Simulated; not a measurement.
**Bands by layer and vacuum level of the (210) face of bcc Ba (12-atom slab)**

Wanted: the bands by layer, the work function or ionisation potential, and valence spectra of the (210) face of bcc Ba (12-atom slab).

Calculated with an electronic-structure code; DFT, PBE, plane-wave PAW, default files, scalar-relativistic, in the first sound run; inputs show where later runs differ.

This is a report of a sequence of runs, with most program output left out.

The database entry behind the starting cell differs from later determinations by our own check (0.1 to 0.3 % short, probably kX units), so it need not match the best structure at ambient conditions.

## Step 1: Starting point

The structure is cubic, space group Im-3m (No. 229). The conventional cell has a = 5.013 Å, b = 5.013 Å, c = 5.013 Å, α = 90.00°, β = 90.00°, γ = 90.00°. Ba has 8 Ba at 4.34 Å nearest.

## Step 2: The crystal that the slab is cut from

The crystal itself, as given and without relaxation, is the reference for what the surface changes.

Contents of input.yaml:

```yaml
crystal:
  lattice:
    - [-2.5065, 2.5065, 2.5065]
    - [2.5065, -2.5065, 2.5065]
    - [2.5065, 2.5065, -2.5065]
  atoms:
    - { symbol: Ba, position: [0.0, 0.0, 0.0] }
kpoints:
  mp_grid: { grid: [12, 12, 12] }
scf:
  occupations: { method: fermi_dirac, width: 0.05 }
  n_extra_bands: 12
hamiltonian:
  xc: pbe
  pseudopotentials: { kind: paw }
output:
  forces: true
  stress: true
  dos:
    projected: true
    de: 0.05
    e_range: [-30, 12]
    nscf_kmesh: { grid: [16, 16, 16] }
```

Run with:

```
$ dft run input.yaml --threads 4 --pin off --max-ram 14336MiB --backend cpu --events-out ev --progress --plain --runs-dir out
```

Run time: 2.1 s. Hardware: 4 threads of Arm Neoverse V1, shared host; peak memory 0.38 GiB.

Numbers from this step:

```
free energy                                    : -5949.5451 eV
energy at zero smearing                        : -5949.5398 eV
smearing term TS                               : 0.01059 eV
Fermi energy                                   : 5.833 eV
symmetry operations                            : 48
pressure                                       : 0.03889 GPa
zero of energy                                 : Fermi level
share of occupied states in no projected shell : 0.0595 of the occupied states in the window
DOS at the Fermi level                         : 1.199 states/eV/cell
```

The spectra weight each projected shell by its atomic cross section (Dirac–Hartree–Slater) and angular factor, for linear light with the analyser at 10° from the polarisation. Broadening, on top of any smearing of the DOS itself: a Gaussian of 0.1 eV and a Lorentzian of 0.1 eV plus 0 times the binding energy (full widths), Fermi edge at 77 K. Curves are cut 10 eV under the photon energy, above any shell that the free atom's threshold puts out of reach, or at the lower edge of the window: 11.2 eV at 21.2 eV, 30 eV at 40.8 eV, 30 eV at 100 eV, 30 eV at 1486.7 eV and 30 eV at 8047.8 eV. Dipole terms alone, which is rough above 3 keV; no background, satellites or final-state effects.

How the area divides among the shells (%):

```tsv
shell	21.2 eV	40.8 eV	100 eV	1486.7 eV	8047.8 eV
Ba 5s	0.0	2.0	54.8	26.2	38.7
Ba 6s	2.5	1.0	5.1	1.8	2.6
Ba 5p	0.0	90.2	38.9	69.9	58.3
Ba 5d*	97.2	6.7	1.2	2.1	0.4
```

Cross sections used, in Mb an electron:

```tsv
shell	21.2 eV	40.8 eV	100 eV	1486.7 eV	8047.8 eV
Ba 5s	-	0.039	0.064	0.0014	5.8e-5
Ba 6s	0.019	0.019	0.0079	1.3e-4	5.2e-6
Ba 5p	-	0.44	0.047	0.0014	3.4e-5
Ba 5d*	2.4	0.35	0.0080	4.6e-4	2.9e-6
```

At the Fermi level the DOS is 1.20 states/eV a cell.

## Step 3: Relaxation

System of this step: Ba. The cell holds 12 atoms: 12 Ba. Cell: a = 5.013 Å, b = 11.209 Å, c = 28.330 Å, α = 90.0°, β = 90.0°, γ = 90.0°. It derives from Ba. How the cell was made: stoichiometric; both faces alike. Regions: L1, 1 atom (1 Ba); L2, 1 atom (1 Ba); L3, 1 atom (1 Ba); mid, 4 atoms (4 Ba); rest, 5 atoms (5 Ba). Vacuum lies along c.

The cut or typed positions aren't at rest, and spectra shift with geometry, so the relaxation comes first. 4 atoms are held to stand for the bulk.

Contents of input.yaml:

```yaml
crystal:
  lattice:
    - [5.013, 0.0, 0.0]
    - [0.0, 11.2094087712, 0.0]
    - [0.0, 0.0, 28.3303496483]
  atoms:
    - { symbol: Ba, position: [1.0, 0.316666667, 0.717617322] }
    - { symbol: Ba, position: [0.5, 0.016666667, 0.678050536] }
    - { symbol: Ba, position: [1.0, 0.716666667, 0.63848375] }
    - { symbol: Ba, position: [0.5, 0.416666667, 0.598916965] }
    - { symbol: Ba, position: [1.0, 0.116666667, 0.559350179] }
    - { symbol: Ba, position: [0.5, 0.816666667, 0.519783393] }
    - { symbol: Ba, position: [1.0, 0.516666667, 0.480216607] }
    - { symbol: Ba, position: [0.5, 0.216666667, 0.440649821] }
    - { symbol: Ba, position: [1.0, 0.916666667, 0.401083035] }
    - { symbol: Ba, position: [0.5, 0.616666667, 0.36151625] }
    - { symbol: Ba, position: [1.0, 0.316666667, 0.321949464] }
    - { symbol: Ba, position: [0.5, 0.016666667, 0.282382678] }
kpoints:
  mp_grid: { grid: [6, 4, 1] }
scf:
  occupations: { method: fermi_dirac, width: 0.05 }
  n_extra_bands: 11
hamiltonian:
  xc: pbe
  pseudopotentials: { kind: paw }
output:
  forces: true
  write_potential: true
  volumetric_format: []
relax:
  f_tol: 0.03
  max_steps: 45
  constraints: [{ sites: [4, 5, 6, 7] }]
```

Wall time 2.2 min (4 threads); peak memory 3.4 GiB.

Relaxation path:

```tsv
step	energy less that of the first step (eV)	largest force component (eV/Å)
1	0.0000	0.1554
2	-0.0369	0.1240
3	-0.0805	0.0365
4	-0.0827	0.0176
```

Forces are held to the 4 operations that the run works with; a distortion that breaks them can't arise in this run.

The atoms that moved most (Å):

```tsv
atom	dx	dy	dz	length
Ba1	0.000	0.290	-0.054	0.295
Ba12	0.000	-0.290	0.054	0.295
Ba9	0.000	0.074	0.116	0.138
Ba4	0.000	-0.074	-0.116	0.138
Ba2	0.000	0.107	-0.001	0.107
Ba11	0.000	-0.107	0.001	0.107
Ba3	0.000	-0.099	0.008	0.100
Ba10	0.000	0.099	-0.008	0.100
```

Final coordinates:

```cif
data_structure
_symmetry_space_group_name_H-M 'P 1'
_symmetry_Int_Tables_number 1
_cell_length_a 5.0130
_cell_length_b 11.2094
_cell_length_c 28.3303
_cell_angle_alpha 90.000
_cell_angle_beta 90.000
_cell_angle_gamma 90.000
_cell_volume 1591.96
loop_
_atom_site_label
_atom_site_type_symbol
_atom_site_fract_x
_atom_site_fract_y
_atom_site_fract_z
_atom_site_occupancy
Ba1 Ba 0.00000 0.34256 0.71571 1
Ba2 Ba 0.50000 0.02617 0.67802 1
Ba3 Ba 0.00000 0.70781 0.63875 1
Ba4 Ba 0.50000 0.41004 0.59482 1
Ba5 Ba 0.00000 0.11667 0.55935 1
Ba6 Ba 0.50000 0.81667 0.51978 1
Ba7 Ba 0.00000 0.51667 0.48022 1
Ba8 Ba 0.50000 0.21667 0.44065 1
Ba9 Ba 0.00000 0.92330 0.40518 1
Ba10 Ba 0.50000 0.62552 0.36125 1
Ba11 Ba 0.00000 0.30716 0.32198 1
Ba12 Ba 0.50000 0.99078 0.28429 1
```

Numbers from this step:

* free energy: -71392.1359 eV
* energy at zero smearing: -71392.0617 eV
* smearing term TS: 0.1483 eV
* Fermi energy: 1.634 eV
* symmetry operations: 4
* work function, upper face: 2.345 eV
* work function, lower face: 2.345 eV

The relaxation ends 6.9 meV an atom lower, with a largest force component of 0.018 eV/Å on the free atoms.

## Step 4: Bands by layer

The main run: bands along the zone's path, each state's share in the top and middle regions, the DOS and the planar potential.

Contents of input.yaml:

```yaml
crystal:
  lattice:
    - [5.013, 0.0, 0.0]
    - [0.0, 11.2094087712, 0.0]
    - [0.0, 0.0, 28.3303496483]
  atoms:
    - { symbol: Ba, position: [1.0, 0.3425563856, 0.7157084599] }
    - { symbol: Ba, position: [0.5, 0.0261742364, 0.6780243569] }
    - { symbol: Ba, position: [1.0, 0.7078125022, 0.6387535275] }
    - { symbol: Ba, position: [0.5, 0.4100365292, 0.5948213492] }
    - { symbol: Ba, position: [1.0, 0.116666667, 0.559350179] }
    - { symbol: Ba, position: [0.5, 0.816666667, 0.519783393] }
    - { symbol: Ba, position: [1.0, 0.516666667, 0.480216607] }
    - { symbol: Ba, position: [0.5, 0.216666667, 0.440649821] }
    - { symbol: Ba, position: [1.0, 0.9232968048, 0.4051786508] }
    - { symbol: Ba, position: [0.5, 0.6255208318, 0.3612464725] }
    - { symbol: Ba, position: [1.0, 0.3071590976, 0.3219756431] }
    - { symbol: Ba, position: [0.5, -0.0092230516, 0.2842915401] }
kpoints:
  mp_grid: { grid: [8, 4, 1] }
scf:
  occupations: { method: fermi_dirac, width: 0.05 }
  n_extra_bands: 44
hamiltonian:
  xc: pbe
  pseudopotentials: { kind: paw }
output:
  forces: true
  write_potential: true
  volumetric_format: []
  dos:
    projected: true
    de: 0.05
    e_range: [-30, 12]
    method: { smearing: { sigma: 0.15, scheme: gaussian } }
  eigenstates:
    kpoints:
      - [0.5, 0.0, 0.0]
      - [0.45833333, 0.0, 0.0]
      - [0.41666667, 0.0, 0.0]
      - [0.375, 0.0, 0.0]
      - [0.33333333, 0.0, 0.0]
      - [0.29166667, 0.0, 0.0]
      # [... 28 more points ...]
      - [0.5, 0.16666667, 0.0]
      - [0.5, 0.08333333, 0.0]
    e_range: [-8.0, 4.0]
    unfold:
      supercell_matrix: [[1, 0, 0], [0, 1, 0], [0, 0, 1]]
      layers:
        axis: 3
        edges: [0.1431, 0.383213, 0.401078, 0.598922, 0.616786, 0.856899]
```

It took 3.8 min on 4 threads; peak memory 6.1 GiB.

This step gave:

| Item | Value |
| --- | --- |
| free energy | -71392.1512 eV |
| energy at zero smearing | -71392.0819 eV |
| smearing term TS | 0.1386 eV |
| Fermi energy | 1.636 eV |
| share of occupied states in no projected shell | 0.059 of the occupied states in the window |
| DOS at the Fermi level | 17.21 states/eV/cell |
| work function, upper face | 2.341 eV |
| work function, lower face | 2.341 eV |

A(k,E), total over k along the path and E. Zero: Fermi level.

Ten even steps from '_' (0.1 eV⁻¹) to '@' (19.7 eV⁻¹), each cell a mean:
```
==============++++++**********####%%%%%%##**++++==========================
========++++++++++++****########%%%%%%####****++++==================++====
++++++++++++****####%%%%%%%%%%%%%%%%%%%%%%%%%%####****++++++++++++++++++++
@@@@@@@@@@%%%%%%%%%%%%########************####%%%%@@@@@@@@@@@@@@@@@@@@@@@@
%%%%%%%%%%%%%%##**++++++++++++==========++++****##%%%%@@@@@@@@@@%%%%%%%%%%
++++++++++++++++====----------==========++++++++++++++++================++
++++++==========================------------------------====++++++++++++++
::::::::::::::::--------------::::::::::::::::::::::::------------::::::::
____........................::::::::....::::::::::::....__________________
____________........................::::::........________________________
____________________..................____________________________________
__________________________________________________________________________
__________________________________________________________________________
__________________________________________________________________________
__________________________________________________________________________
__________________________________________________________________________
__________________________________________________________________________
__________________________________________________________________________
__________________________________________________________________________
__________________________________________________________________________
__________________________________________________________________________
__________________________________________________________________________
```
Columns: k along the path (Å⁻¹) from 0 to 1.81 (not evenly spaced); rows upwards: E (eV) from -7.7 to 2.44.

A(k,E), top over k along the path and E. Zero: Fermi level.

Ten even steps from '0' (0.01 eV⁻¹) to '9' (5.20 eV⁻¹), each cell a mean:
```
5555555556666667778776655555555555555
6666666666777778888887766666666666666
6666667789999999999999888776666666666
9999999998888887777777888999999999999
8899998877666666555566788999999999988
5556666554333334444455555555554555555
5544444444444443333333333333445555555
2222222222333332222222222223222222222
0001111111111122222222222211000000000
0000001111111111122211110000000000000
0000000000000000000000000000000000000
0000000000000000000000000000000000000
0000000000000000000000000000000000000
0000000000000000000000000000000000000
0000000000000000000000000000000000000
0000000000000000000000000000000000000
0000000000000000000000000000000000000
0000000000000000000000000000000000000
0000000000000000000000000000000000000
0000000000000000000000000000000000000
0000000000000000000000000000000000000
0000000000000000000000000000000000000
```
Columns: k along the path (Å⁻¹) from 0 to 1.81 (not evenly spaced); rows upwards: E (eV) from -7.7 to 2.44.

A(k,E), middle over k along the path and E. Zero: Fermi level.

Values in eV⁻¹, 12 rows by 16 columns, each cell a mean:
```
2.39 2.37 2.51 2.95 4.09 4.83 5.11 5.72 5.43 3.70 2.53 2.20 2.04 2.00 2.15 2.37
4.62 4.43 4.40 4.96 5.42 5.53 5.31 5.00 5.06 5.44 5.39 5.05 4.96 4.99 4.87 4.68
5.86 6.07 5.80 4.52 3.33 2.92 2.88 2.85 2.98 3.83 5.18 6.06 6.12 6.01 5.95 5.84
4.05 3.81 3.71 3.67 3.50 3.42 3.44 3.40 3.41 3.37 3.12 2.98 3.40 3.76 3.88 4.09
1.12 1.27 1.18 1.43 1.77 1.88 1.75 1.57 1.51 1.42 1.60 1.73 1.40 1.10 1.07 1.05
0.22 0.29 0.59 0.78 0.78 0.76 0.90 1.20 1.24 1.08 0.62 0.31 0.23 0.22 0.22 0.22
0.11 0.11 0.13 0.18 0.28 0.33 0.28 0.22 0.20 0.17 0.13 0.12 0.11 0.10 0.10 0.11
0.06 0.07 0.07 0.08 0.09 0.09 0.09 0.09 0.08 0.08 0.07 0.07 0.06 0.06 0.06 0.06
0.04 0.04 0.05 0.05 0.05 0.05 0.05 0.05 0.05 0.05 0.05 0.04 0.04 0.04 0.04 0.04
0.03 0.03 0.03 0.03 0.04 0.04 0.04 0.04 0.04 0.03 0.03 0.03 0.03 0.03 0.03 0.03
0.02 0.02 0.03 0.03 0.03 0.03 0.03 0.03 0.03 0.03 0.03 0.02 0.02 0.02 0.02 0.02
0.02 0.02 0.02 0.02 0.02 0.02 0.02 0.02 0.02 0.02 0.02 0.02 0.02 0.02 0.02 0.02
```
Columns: k along the path (Å⁻¹) from 0 to 1.81 (not evenly spaced); rows upwards: E (eV) from -7.7 to 2.44.

Peaks of A(k,E) at the labelled points: for each region the eleven nearest the zero at most, each over 6 % of that point's highest, and the highest may be left out; weight and spread sum the levels within three half widths or 0.3 eV, so near peaks share levels. Peaks of the spectral function, the first 40 of 64 rows:

```tsv
point	weight on	E (eV)	A (1/eV)	weight near the peak	rms spread of levels (eV)
X	total	-0.68	11.21	12	0.244
X	total	-0.32	11.47	14	0.342
X	total	0.68	22.41	24	0.274
X	total	1.68	10.29	12	0.379
X	total	2.24	10.26	10	0.284
X	top	-0.3	3.323	3.826	0.343
X	top	0.62	5.671	5.979	0.258
X	top	1.7	3.759	4.829	0.393
X	top	2.22	3.331	3.514	0.293
X	middle	-0.72	5.03	4.904	0.246
X	middle	0.72	9.682	9.317	0.242
X	middle	2.24	2.969	2.318	0.251
Γ	total	-2.54	2.255	2	0.242
Γ	total	-2.08	2.571	2	0.242
Γ	total	-0.44	10.23	9	0.245
Γ	total	1.06	18.53	21	0.311
Γ	total	2.2	14.11	17	0.319
Γ	top	-2.08	0.839	0.553	0.226
Γ	top	-0.78	2.208	2.337	0.265
Γ	top	-0.46	2.41	2.332	0.27
Γ	top	1.04	5.285	6.435	0.327
Γ	top	1.34	5.386	5.961	0.279
Γ	top	2.2	3.573	4.257	0.322
Γ	middle	-2.56	1.094	0.723	0.202
Γ	middle	-2.08	0.684	0.723	0.202
Γ	middle	-1.12	2.881	2.373	0.22
Γ	middle	-0.44	4.667	3.614	0.202
Γ	middle	1.08	6.599	6.85	0.304
Γ	middle	1.72	5.071	6.756	0.367
Γ	middle	1.98	4.957	6.444	0.348
Y	total	-2.1	4.265	4	0.227
Y	total	-1.68	4.342	5	0.336
Y	total	-0.74	6.267	9	0.361
Y	total	-0.22	10.32	10	0.302
Y	total	0.44	9.788	12	0.35
Y	total	1.4	16.6	20	0.324
Y	total	1.66	16.68	21	0.34
Y	total	2.3	18.1	19	0.269
Y	top	-1.68	1.402	1.432	0.315
Y	top	-0.76	1.497	2.075	0.38
```

The DOS has structure finer than the step of the table below, so its rows give means over 2 eV, whole bins alone (the curve runs from -30.0 to 2.23 eV). Peaks (eV: height): total -28.8: 41.6, -14.4: 70.7, -13.9: 82.0, 0.7: 45.3; Ba 5d* 0.7: 43.8; Ba 6s -0.7: 13.6; Ba 6p -0.8: 0.262; Ba 5p -14.4: 70.3, -13.9: 81.6.

* holds the states left over by the projection beside any projected weight of its own. The DOS by E, zero at the Fermi level; means over each step; values in states/eV/cell:

```tsv
E (eV)	total	Ba 5d*	Ba 6s	Ba 6p	Ba 5p	Ba 5s
-28	6.00	0	0.0781	0	3.4e-4	5.92
-26	0	0	0	0	0	0
-24	0	0	0	0	0	0
-22	0	0	0	0	0	0
-20	0	0	0	0	0	0
-18	0	0	0	0	0	0
-16	0.103	0	4.7e-4	0	0.102	0
-14	35.9	0	0.197	0	35.7	0
-12	0	0	0	0	0	0
-10	0	0	0	0	0	0
-8	0	0	0	0	0	0
-6	0	0	0	0	0	0
-4	0	0	0	0	0	0
-2	3.27	0.129	3.06	0.0786	0	0
0	25.7	19.5	6.17	0.102	0	0
```

Simulated valence spectra by photon energy, shown to 13 eV, since a deeper line would dwarf them at some energies; the 100 % can be that line's tail at the edge; this run's widths, added to any smearing of the DOS itself: Gaussian 0.3 eV, Lorentzian 0.1 eV plus 0.03 an eV of depth. The intensity by binding energy, zero at the Fermi level; values in % of the maximum within 13 eV:

```tsv
binding energy (eV)	21.2 eV	60 eV	1486.7 eV	5414.7 eV
-1.0	0.848	1.43	1.56	1.24
-0.5	2.85	3.45	3.47	2.30
0.0	62.3	60.0	56.1	28.6
0.5	64.8	73.1	71.9	47.4
1.0	15.5	27.4	29.4	27.1
1.5	3.45	11.8	13.3	14.6
2.0	1.18	6.44	7.79	9.05
2.5	0.474	2.77	3.70	4.21
3.0	0.229	1.39	1.74	1.76
3.5	0.152	1.27	1.59	1.58
4.0	0.110	1.29	1.62	1.62
4.5	0.0843	1.36	1.72	1.72
5.0	0.0665	1.46	1.86	1.86
5.5	0.0539	1.60	2.04	2.04
6.0	0.0446	1.77	2.25	2.26
6.5	0.0375	1.97	2.52	2.53
7.0	0.0320	2.23	2.85	2.86
7.5	0.0276	2.54	3.26	3.27
8.0	0.0241	2.94	3.78	3.78
8.5	0.0212	3.44	4.43	4.43
9.0	0.0188	4.09	5.29	5.28
9.5	0.0167	4.95	6.43	6.42
10.0	0.0150	6.12	8.01	7.98
10.5	0.0136	7.78	10.3	10.2
11.0	0.0123	10.2	13.7	13.7
11.5	-	14.1	19.3	19.2
12.0	-	20.9	29.4	29.2
12.5	-	34.3	50.6	50.4
```

Maxima picked by a test of local sharpness, so broad peaks and shoulders can be missing; peaks within 0.45 eV of a curve's cut are left out. Valence peaks, by row:

```tsv
photon energy (eV)	binding energy (eV)	height (% of the maximum within 13 eV)	main shell	its share (%)
21.2	0.2	100	Ba 5d*	99.33
60	29.35	105.7	Ba 5s	99.35
60	14.55	935.6	Ba 5p	99.95
60	0.25	100	Ba 5d*	83.84
1487	29	259.4	Ba 5s	99.65
1487	14.2	1018	Ba 5p	99.91
1487	0.25	94.84	Ba 5d*	79.36
5415	29	336.4	Ba 5s	99.71
5415	14.15	1011	Ba 5p	99.88
5415	0.3	52.85	Ba 5d*	49.99
```

From the Fermi level. Table of planar mean, electrostatic potential by z:

```tsv
z (Å)	planar mean, electrostatic potential (eV)
0	2.34
1	2.34
2	2.34
3	2.34
4	2.33
5	2.29
6	2.06
7	0.871
8	-2.27
9	-3.20
10	-2.88
11	-2.69
12	-3.32
13	-3.13
14	-3.00
15	-2.95
16	-3.14
17	-2.66
18	-2.56
19	-3.14
20	-3.04
21	-0.235
22	1.86
23	2.25
24	2.32
25	2.34
26	2.34
27	2.34
28	2.34
```

Window up to 2.2 eV. Shell moments, by row:

```tsv
element	shell	occupied states an atom	centre of occupied part (eV)	rms width of occupied part (eV)	centre up to the window's top (eV)	rms width up to the window's top (eV)
Ba	5s	1.979	-29.05	0.3314	-29.05	0.3314
Ba	6s	1.434	-1.63	3.94	-1.254	3.747
Ba	5p	5.965	-14.23	0.3442	-14.23	0.3442
Ba	5d*	0.5901	-0.3535	0.2956	0.952	0.7254
```

The spectra weight each projected shell by its atomic cross section (Dirac–Hartree–Slater) and angular factor, for unpolarised light with the analyser at 45° from the beam. Broadening, on top of any smearing of the DOS itself: a Gaussian of 0.3 eV and a Lorentzian of 0.1 eV plus 0.03 times the binding energy (full widths), Fermi edge at 300 K. Each atom is damped by exp[−depth/(λ cos θ)], θ = 60° from the normal, λ from the universal curve. Curves are cut 10 eV under the photon energy, above any shell that the free atom's threshold puts out of reach, or at the lower edge of the window: 11.2 eV at 21.2 eV, 30 eV at 60 eV, 30 eV at 1486.7 eV and 30 eV at 5414.7 eV. A star in tables and legends marks shells that hold the states left over by the projection (5.9 % of the filled ones), a stand-in for orbitals that the files don't project on. Dipole terms alone, which is rough above 3 keV; no background, satellites or final-state effects.

How the area divides among the shells (%):

```tsv
shell	21.2 eV	60 eV	1486.7 eV	5414.7 eV
Ba 5s	0.0	10.3	20.7	25.9
Ba 6s	1.7	1.8	1.6	2.0
Ba 5p	0.0	83.9	74.9	71.1
Ba 5d*	98.2	4.0	2.7	0.9
```

Cross sections used, in Mb an electron:

```tsv
shell	21.2 eV	60 eV	1486.7 eV	5414.7 eV
Ba 5s	-	0.072	0.0014	1.3e-4
Ba 6s	0.019	0.014	1.3e-4	1.2e-5
Ba 5p	-	0.13	0.0014	9.2e-5
Ba 5d*	2.4	0.075	4.6e-4	1.1e-5
```

Regions along c: top from 17.5 to 24.3 Å, middle from 11.4 to 17.0 Å.

States with weight above 0.08 nearest the zero at X of the zone, within the window kept, -2.6 to 2.5 eV (levels that the program groups as degenerate share a row):

```tsv
E (eV)	weight, total	weight, top	weight, middle
-0.62	2.00	0.56	0.70
-0.39	2.00	0.59	0.72
-0.28	2.00	0.63	0.55
-0.13	2.00	0.60	0.68
0.24	2.00	0.76	0.40
0.45	2.00	0.66	0.56
0.48	2.00	0.65	0.58
0.57	2.00	0.57	0.76
0.64	2.00	0.44	0.93
0.66	2.00	0.39	1.10
```

States with weight above 0.08 nearest the zero at S of the zone, within the window kept, -2.6 to 2.5 eV (levels that the program groups as degenerate share a row):

```tsv
E (eV)	weight, total	weight, top	weight, middle
-0.70	2.00	0.34	1.15
-0.58	2.00	0.74	0.35
-0.23	2.00	0.70	0.51
0.14	2.00	0.66	0.54
0.40	2.00	0.78	0.35
0.45	2.00	0.51	0.82
0.50	2.00	0.66	0.56
0.53	2.00	0.68	0.52
0.62	2.00	0.45	0.96
0.71	2.00	0.40	1.04
```

The largest force component on a free atom is 0.019 eV/Å, so the atoms are at rest for these settings too. At the Fermi level the DOS is 17.21 states/eV a cell.

[end of part 1 of 2]

[Logs are printed without paths, hosts, clocks, repeated set-up lines and the standing remarks that a program may print on its own settings, such as how far it seeks lower states.]

[Hosts, paths, dates, database ids (printed as entryN), source tags and the programs' standing remarks are cut or masked in the printed files.]

[Maps of the electrostatic potential energy from the program leave out the sawtooth potential of an applied field or a dipole correction, so their vacuum need not be flat; work functions include it.]
